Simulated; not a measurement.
## Al2O3 (R-3c): V_Al, q = −3

Aim: the structure, spin and electronic states of V_Al in Al2O3 (R-3c) with charge −3. The model is a cell of 80 host atoms with 1 Al taken out.

Method: plane-wave PAW DFT, PBEsol; relaxation and single points of a defect supercell at fixed charge in a uniform background.

Most raw output is cut from this account.

### 1. The starting structure

The cell holds 79 atoms: 31 Al and 48 O. Cell: a = 10.278 Å, b = 10.278 Å, c = 10.278 Å, α = 55.3°, β = 55.3°, γ = 55.3°. It derives from Al2O3 (space group R-3c). Nearest the centre at fractional (0.426, 0.426, 0.426): O19 at 1.86 Å, O48 at 1.86 Å, O25 at 1.86 Å, O46 at 1.97 Å, O17 at 1.97 Å, O24 at 1.97 Å, Al1 at 2.66 Å, Al62 at 2.80 Å. The cell carries charge −3.

Structure file:

The host's dielectric constants go in as inputs: (3.29, 3.29, 3.26) for the electrons alone, (9.66, 9.66, 11.75) with the ions, from a response run on this crystal (DFPT, PBEsol) at that run's own cell.

The cell's shortest repeat is 9.5 Å.

### 2. Relaxing the atoms, PBEsol

Random displacements of about 0.05 Å break the site symmetry at the start, so that the relaxation can reach a distorted minimum if there is one. Forces are taken at one point at (¼, ¼, ¼). The cell holds 3 electrons more than the neutral one, with a uniform background that keeps it neutral on the whole.

Input file qm3.relax/input.yaml:

```yaml
crystal:
  lattice:
    - [2.38665266, 1.37793456, 4.33762254]
    - [-2.38665266, 1.37793456, 4.33762254]
    - [0.0, -2.75586912, 4.33762254]
  atoms:
    - { symbol: Al, position: [0.6479532, 0.6479532, 0.6479532] }
    - { symbol: Al, position: [0.8520468, 0.8520468, 0.8520468] }
    - { symbol: Al, position: [0.1479532, 0.1479532, 0.1479532] }
    - { symbol: Al, position: [0.3520468, 0.3520468, 0.3520468] }
    - { symbol: O, position: [0.44416831, 0.05583169, 0.75] }
    - { symbol: O, position: [0.94416831, 0.25, 0.55583169] }
    - { symbol: O, position: [0.05583169, 0.75, 0.44416831] }
    - { symbol: O, position: [0.75, 0.44416831, 0.05583169] }
    - { symbol: O, position: [0.25, 0.55583169, 0.94416831] }
    - { symbol: O, position: [0.55583169, 0.94416831, 0.25] }
  supercell: [2, 2, 2]
  defects: [{ vacancy: 1 }]
total_charge: -3
basis:
  ecutwfc: 420
  xc_grid: 2
hamiltonian:
  xc: pbesol
  pseudopotentials: { kind: paw, paw: { folder: soft_1 }, xc_functional: pbe }
kpoints:
  mp_grid: { grid: [1, 1, 1], shift: [0.25, 0.25, 0.25] }
scf:
  occupations: { method: fixed }
  max_iter: 100
output:
  forces: true
  charged_corrections: { epsilon: [3.29, 3.29, 3.26], static_epsilon: [9.66, 9.66, 11.75] }
relax:
  f_tol: 0.02
  max_steps: 80
  random_displacement: { amplitude: 0.05, seed: 9086 }
checkpoint:
  write: "../qm3.relax.run"
  compress: false
  write_wavefunctions: true
  write_every: 100000
```

Started as:

```console
$ dft run input.yaml --threads 4 --pin off --max-ram 7536MiB --backend cpu --events-out ev --progress --plain --runs-dir out
```

Elapsed: 42 s, on 4 threads of Intel Xeon Platinum 8259CL at 2.50GHz (Skylake/Cascade Lake), shared host; peak memory 1.4 GiB; 2.5 min of CPU time.

The steps of the relaxation:

```csv
step,energy less that of the first step (eV),largest force component (eV/Å)
1,0.0000,4.4934
2,-3.7589,3.0346
3,-5.4291,0.4223
4,-5.5029,0.0216
5,-5.5031,0.0020
```

The atoms that moved most (Å, from the sites as typed, ahead of the random displacement, the mean shift of all atoms taken out):

```csv
atom,dx,dy,dz,length
Al1,0.000,0.000,0.214,0.214
Al62,-0.003,-0.175,0.028,0.177
Al52,-0.150,0.090,0.028,0.177
Al32,0.153,0.084,0.028,0.177
O46,0.055,0.073,-0.118,0.149
O17,0.036,-0.085,-0.118,0.149
O24,-0.091,0.011,-0.118,0.149
O19,-0.091,-0.103,0.054,0.148
```

The largest force component ends at 0.0020 eV/Å, within the tolerance of 0.02 eV/Å. The energy fell by 5.50 eV, counted from the randomly displaced start.

Neighbours of the ideal centre at the end:

```csv
atom,distance (Å)
O25,2.004
O19,2.005
O48,2.012
O24,2.117
O46,2.122
O17,2.124
Al1,2.443
Al32,2.617
Al62,2.621
Al52,2.627
```

### 3. Single point

Defect states can disperse in a cell of this size, so the energy is taken again at a 2×2×2 shifted mesh, on the relaxed structure. This run also reports how far each state near the gap is spread.

The sampling is now a 2×2×2 shifted mesh.

Input file qm3.point/input.yaml:

```yaml
crystal:
  checkpoint: "../qm3.relax.run"
  host: checkpoint
total_charge: -3
basis:
  ecutwfc: 420
  xc_grid: 2
hamiltonian:
  xc: pbesol
  pseudopotentials: { kind: paw, paw: { folder: soft_1 }, xc_functional: pbe }
kpoints:
  mp_grid: { grid: [2, 2, 2], shift: [0.5, 0.5, 0.5] }
scf:
  occupations: { method: fermi_dirac, width: 0.01 }
  max_iter: 100
output:
  forces: true
  eigenvalues: true
  charged_corrections:
    epsilon: [3.29, 3.29, 3.26]
    static_epsilon: [9.66, 9.66, 11.75]
    defect_position: [0.426023, 0.426023, 0.426023]
  eigenstates: { localisation: true }
  populations: true
  band_densities: [{ bands: [v1, v1] }, { bands: [c1, c1] }]
  write_density: true
  write_potential: true
  volumetric_format: npy
  elf: true
checkpoint:
  read: "../qm3.relax.run"
  write: "../qm3.point.run"
  compress: false
  write_wavefunctions: false
  write_every: 100000
```

It took 67 s on 4 threads; peak memory 3.5 GiB; 3.9 min of CPU time.

Under PBEsol at a 2×2×2 shifted mesh the largest force component on this structure is 0.01 eV/Å.

States next to the filling edge at the first k-point, on the run's own zero (eigenstates.tsv). The participation number counts the atoms that a state is spread over, of 79; bands count from 0.

```csv
spin,band,energy (eV),occupation,participation,largest share on,share
both,186,7.342,2.00,12.5,O19,0.15
both,187,7.642,2.00,8.3,O24,0.21
both,188,7.643,2.00,7.0,O46,0.23
both,189,7.669,2.00,11.4,O17,0.15
both,190,8.029,2.00,6.1,O25,0.23
both,191,8.054,2.00,7.0,O48,0.21
both,192,13.605,0.00,77.2,O35,0.02
both,193,15.079,0.00,76.9,O14,0.02
both,194,16.042,0.00,64.2,Al11,0.02
both,195,16.247,0.00,68.8,Al32,0.03
both,196,16.289,0.00,54.5,O15,0.03
```

Under PBEsol at the first k-point of a 2×2×2 shifted mesh, the highest filled state is spread over 7 of 79 atoms, and the lowest empty one, 5.55 eV above it, is spread over 77 of 79 atoms.

Valence electrons by atom (Löwdin), nearest atoms first, with the excess over far atoms of the same element, which can also hold differences between inequivalent host sites (the log counts sites from 0):

```csv
atom,distance from the centre (Å),electrons,excess
O25,2.00,6.835,0.049
O19,2.00,6.835,0.049
O48,2.01,6.835,0.049
O24,2.12,6.832,0.045
O46,2.12,6.832,0.045
O17,2.12,6.832,0.045
Al1,2.44,1.765,-0.005
Al32,2.62,1.752,-0.018
```

Smooth density of the highest filled band in the bc plane at fractional x = 0.426, through the centre, with atoms of O and Al within 0.45 Å of it.

Ten steps, logarithmic in the rise over the least value, from '0' (0.00 Å⁻³) to '9' (0.20 Å⁻³), each cell a mean:
```
00000000000000000000110000000
00000000000000000000010000000
00000000000000000000000000000
00000000000000000000000000000
00001000000000000000000000000
00001100000110000000000000000
00000000000000000000000000000
00000000011100000000000000000
00000000012221000000000000000
00110110012333100000000000000
00122231001233210011010000000
00123233100122210013311000000
00012212200000111001321000000
00000100100000133321010000000
00000000000000246763100000000
00000000000000147996200000000
00000000000100025897221001000
00000000000000002456764201100
00000000000000000015886410000
00000000000000000003565420000
00000000000000000001233310000
00000000000000000000001100000
00000000000000000001100000000
00000000000000000000000000000
```
Columns run along b (10.3 Å), rows up along c (10.3 Å). Atoms in or near the plane, at fractional coordinates: O at (0.12, 0.28), O at (0.22, 0.03), Al at (0.43, 0.93), O at (0.12, 0.78), O at (0.21, 0.53), Al at (0.93, 0.42), O at (0.64, 0.26), O at (0.72, 0.03), Al at (0.92, 0.92), O at (0.62, 0.78), O at (0.72, 0.53).

Smooth density of the lowest empty band in the bc plane at fractional x = 0.426, through the centre, with atoms of O and Al within 0.45 Å of it.

Values in units of 1e-2 Å⁻³, 13 rows by 16 columns, each cell a mean:
```
0.4 0.2 0.1 0.4 0.2 0.3 0.2 0.4 0.4 0.2 0.1 0.5 0.2 0.2 0.2 0.4
0.2 0.2 0.2 0.2 0.2 0.2 0.3 0.3 0.2 0.2 0.2 0.2 0.2 0.2 0.3 0.3
0.3 0.5 1.5 0.2 0.3 0.2 0.1 0.2 0.3 0.4 1.6 0.3 0.4 0.2 0.1 0.2
0.2 0.2 0.2 0.1 0.2 0.3 0.1 0.1 0.3 0.3 0.3 0.1 0.3 0.4 0.1 0.0
0.1 0.2 0.1 0.1 0.1 0.2 0.1 0.1 0.2 0.3 0.2 0.2 0.3 0.3 0.2 0.1
0.2 0.1 0.3 0.1 0.1 0.1 0.1 0.1 0.2 0.1 0.3 0.4 0.2 0.4 0.3 0.2
0.4 0.1 0.2 0.4 0.0 0.0 0.0 0.0 0.1 0.1 0.2 1.1 0.2 0.3 0.4 0.5
0.3 0.1 0.1 0.1 0.1 0.0 0.0 0.0 0.0 0.0 0.1 0.1 0.1 0.2 0.3 0.2
0.1 0.4 0.6 0.1 0.2 0.1 0.0 0.1 0.0 0.1 0.2 0.1 0.3 0.2 0.2 0.2
0.2 0.2 0.8 0.2 0.2 0.1 0.1 0.0 0.1 0.1 0.5 0.4 0.1 0.2 0.1 0.1
0.2 0.3 0.2 0.1 0.2 0.2 0.1 0.1 0.2 0.3 0.1 0.1 0.1 0.2 0.2 0.1
0.3 0.2 0.1 0.1 0.3 0.3 0.2 0.1 0.2 0.2 0.1 0.1 0.2 0.2 0.2 0.2
0.4 0.2 0.5 1.0 0.2 0.4 0.4 0.3 0.3 0.2 0.3 0.9 0.2 0.4 0.3 0.3
```
Columns run along b (10.3 Å), rows up along c (10.3 Å). Atoms in or near the plane, at fractional coordinates: O at (0.12, 0.28), O at (0.22, 0.03), Al at (0.43, 0.93), O at (0.12, 0.78), O at (0.21, 0.53), Al at (0.93, 0.42), O at (0.64, 0.26), O at (0.72, 0.03), Al at (0.92, 0.92), O at (0.62, 0.78), O at (0.72, 0.53).

Valence density in the bc plane at fractional x = 0.426, through the centre, with atoms of O and Al within 0.45 Å of it. It is the smooth field of the valence electrons, not physical close to the nuclei.

Ten even steps from '0' (0.0 e/Å³) to '9' (4.3 e/Å³), each cell a mean:
```
00000254200000000001453100000
00000011100000000000111100000
01110000000000001110000000000
01354100000000002442000000000
00379510001110001497310001100
00137621001111000157410001110
00001210000011000012210000110
00000000000000000000000000000
00000000000000000000000000000
00012100000000000011100000000
00014520000000000025520000000
00013762000000000015962000000
00001342000000000001453100000
00000011000000000000111100000
01110000000000000000000000000
01343100000000000232100000000
00279410001000000267310001100
00137620001110000147520001110
00001210000110000012321000110
00000000000000000000000000000
00000000000000000000000000000
00011100000000000011100000000
00013531000000000025520000000
00002784100000000015962000000
```
Columns run along b (10.3 Å), rows up along c (10.3 Å). Atoms in or near the plane, at fractional coordinates: O at (0.12, 0.28), O at (0.22, 0.03), Al at (0.43, 0.93), O at (0.12, 0.78), O at (0.21, 0.53), Al at (0.93, 0.42), O at (0.64, 0.26), O at (0.72, 0.03), Al at (0.92, 0.92), O at (0.62, 0.78), O at (0.72, 0.53).

### 4. A variation

The same structure is run with another model, to see what that does to the forces and levels; the change is named below.

Input file qm3.try0/input.yaml:

```yaml
crystal:
  lattice:
    - [4.77330533, 2.75586912, 8.67524507]
    - [-4.77330533, 2.75586912, 8.67524507]
    - [0.0, -5.51173823, 8.67524507]
  atoms:
    - { symbol: Al, position: [0.3326951, 0.33150263, 0.33229113] }
    - { symbol: Al, position: [0.07475842, 0.07356479, 0.07435935] }
[... 7 atom lines left out ...]
    - { symbol: Al, position: [0.32411472, 0.32578808, 0.81821244] }
[... 6 atom lines left out ...]
    - { symbol: O, position: [0.36959756, 0.20799572, 0.53372932] }
[... 1 atom line left out ...]
    - { symbol: O, position: [0.26469561, 0.47682372, 0.63958348] }
    - { symbol: Al, position: [0.32698158, 0.81741094, 0.32371899] }
[... 3 atom lines left out ...]
    - { symbol: O, position: [0.20919466, 0.53293914, 0.36919235] }
    - { symbol: O, position: [0.47803415, 0.63877879, 0.26431033] }
[... 6 atom lines left out ...]
    - { symbol: Al, position: [0.0966885, 0.56341315, 0.5649218] }
[... 13 atom lines left out ...]
    - { symbol: O, position: [0.53413467, 0.36840521, 0.20878538] }
[... 1 atom line left out ...]
    - { symbol: O, position: [0.63997834, 0.26351592, 0.47761778] }
[... 3 atom lines left out ...]
    - { symbol: Al, position: [0.56532333, 0.09549805, 0.56420996] }
[... 9 atom lines left out ...]
    - { symbol: Al, position: [0.56461166, 0.56412933, 0.09629673] }
[... 16 atom lines left out ...]
    - { symbol: O, position: [0.7826405, 0.96582232, 0.62802998] }
  host:
    repeats: [2, 2, 2]
    atoms:
      - { symbol: Al, position: [0.6479532, 0.6479532, 0.6479532] }
      - { symbol: Al, position: [0.8520468, 0.8520468, 0.8520468] }
      # ... 8 more atoms of the perfect host
total_charge: -3
basis:
  ecutwfc: 420
  xc_grid: 2
hamiltonian:
  xc: rpbe
  pseudopotentials: { kind: paw, paw: { folder: soft_1 } }
kpoints:
  mp_grid: { grid: [1, 1, 1], shift: [0.25, 0.25, 0.25] }
scf:
  occupations: { method: fixed }
  mixing: { algorithm: msr1, beta: 0.1 }
  max_iter: 100
output:
  forces: true
  eigenvalues: true
  charged_corrections:
    epsilon: [3.29, 3.29, 3.26]
    static_epsilon: [9.66, 9.66, 11.75]
    defect_position: [0.426023, 0.426023, 0.426023]
```

Wall time 20 s (4 threads); peak memory 1.4 GiB; 70 s of CPU time.

The change under test: scf.mixing.algorithm = "msr1", scf.mixing.beta = 0.1 and hamiltonian.xc = "rpbe" (was "pbesol"). Keys that steer the run, such as step limits, occupations and the start, can differ too, as the input shows.

With another functional, other potentials or another cell content the total energies don't compare. The largest force component is 0.251 eV/Å, against 0.002 at the end of the first run.

From the caveats of place-levels on the PBEsol run of this state at a 2×2×2 shifted mesh, each cut to its opening words:

- charge −3: it parts from the run at its places by a charge that spreads by about 2.3 Å along one vector (1.4 Å or more is wide), by its potential at epsilon [3.29, 3.29, [...]

### 5. What came out

| Item | Value |
| --- | --- |
| charge | −3 |
| total moment | none, the run has no spin polarisation |
| energy gained in the first finished relaxation of this state as set up | 5.50 eV, from the randomly displaced start |
| largest displacement from the ideal sites | 0.21 Å |
| atoms nearest to the centre | O 2.00, O 2.00, O 2.01, O 2.12, O 2.12, O 2.12 Å |
| highest filled state at the first k-point | spread over 7 of 79 atoms |
| lowest empty state at the first k-point | 5.55 eV above it, spread over 77 of 79 atoms |

At charge −3 the cell relaxes by 5.50 eV from its start (a figure that depends in part on that start) in its first finished relaxation; after the last one (PBEsol) atoms stand up to 0.21 Å from the ideal sites; at the first k-point the highest filled state is spread over 7 of 79 atoms and the lowest empty one lies 5.55 eV above it. place-levels (PBEsol) holds charge −3 at 0 μB, and puts (−2/−3) at 1.80 eV above the valence top, with a gap of 6.04 eV. The energy fell by 5.503 eV from the randomly displaced start; against the sites as typed, Al1 ends farthest off, by 0.21 Å, once the mean shift is taken out. Against a neutral run at the same places, place-levels reads the difference in charge as wide (2.32 Å where it is widest against the cell, wide from 1.36 Å); the carrier so read can be that of either run. What this leaves open: PBEsol makes the gap too small and tends to spread out bound carriers.

[Logs are printed without paths, hosts, clocks, repeated set-up lines and the standing remarks that a program may print on its own settings, such as how far it seeks lower states.]

[Hosts, paths, dates, database ids (printed as entryN), source tags and the programs' standing remarks are cut or masked in the printed files.]

[A defect's name tells the site on which it was built; relaxed atoms can leave that site.]

[For some hosts the program warned that the k-mesh of the response run may be too coarse for force constants and the static dielectric constant; such warnings are not shown here.]
